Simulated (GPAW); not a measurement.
Entries from a set of simulations; values are calculated unless marked as measured.

## A GW chain in GPAW: Li2HN (Imm2)

The structure is orthorhombic, space group Imm2 (No. 44). Conventional cell: a = 3.546 Å, b = 5.415 Å, c = 3.455 Å, α = 90.00°, β = 90.00°, γ = 90.00°. Nearest to Li lie 1 H at 1.82 Å and 3 N at 2.11 to 2.14 Å. Nearest to H lie 1 N at 1.03 Å and 2 Li at 1.82 Å. Nearest to N lie 1 H at 1.03 Å and 6 Li at 2.11 to 2.14 Å. Farther neighbours and most contacts between anions are not listed.

```xyz
4
Lattice="-1.7732 2.7074 1.7276 1.7732 -2.7074 1.7276 1.7732 2.7074 -1.7276" Properties=species:S:1:pos:R:3 pbc="T T T"
Li    0.0000    1.5371    1.8037
Li    1.7732    1.1703    0.0761
H     0.0000    0.0000    0.8206
N     0.0000    0.0000    3.2424
```

* method: DFT, LDA, plane waves, PAW (and 1 further level or step)
* program: GPAW 26.7.0
* settings of one run: cutoff 600 eV, GPAW PAW setups 1.2.1 data release, 4×4×4 k-mesh, nbands 121
* cost: 4 runs, 43 s in all on 4 MPI ranks of Arm Neoverse V2, shared host (the runs of this entry)
* notes: The cell and positions are those that the Materials Project relaxed with its own functionals (PBE, PBE+U or r2SCAN), kept fixed. Bands and cutoff are finite, so the gap is not at the basis limit. The miss can reach some tenths of an eV and take either sign; the mesh is an error of its own. The 4×4×4 mesh is coarse for this cell, which bears on the long-range parts of exchange and screening.
* LDA gap: 2.64 eV, indirect
* G0W0 gap on the mesh: 4.32 eV
* GW settings: 4×4×4 mesh, 51 bands, screening to 78 eV, Godby-Needs plasmon pole
* known limits: not at the basis limit; coarse k mesh

G0W0 moves the gap on the mesh from 2.64 eV to 4.32 eV (+1.68 eV), with Z of 0.78 and 0.83 at the edges. Only 2 of the mesh's irreducible points were corrected, so a valley elsewhere could overtake.

[Paths, hosts, dates, memory and timing lines, banners, echoed tables and standing remarks are left out of the program output.]

[Logs are printed without paths, hosts, clocks, repeated set-up lines and the standing remarks that a program may print on its own settings, such as how far it seeks lower states.]

[Runs of the session that timed out or met a known fault of the program may be left out.]

[Hosts, paths, dates, database ids (printed as entryN), source tags and the programs' standing remarks are cut or masked in the printed files.]
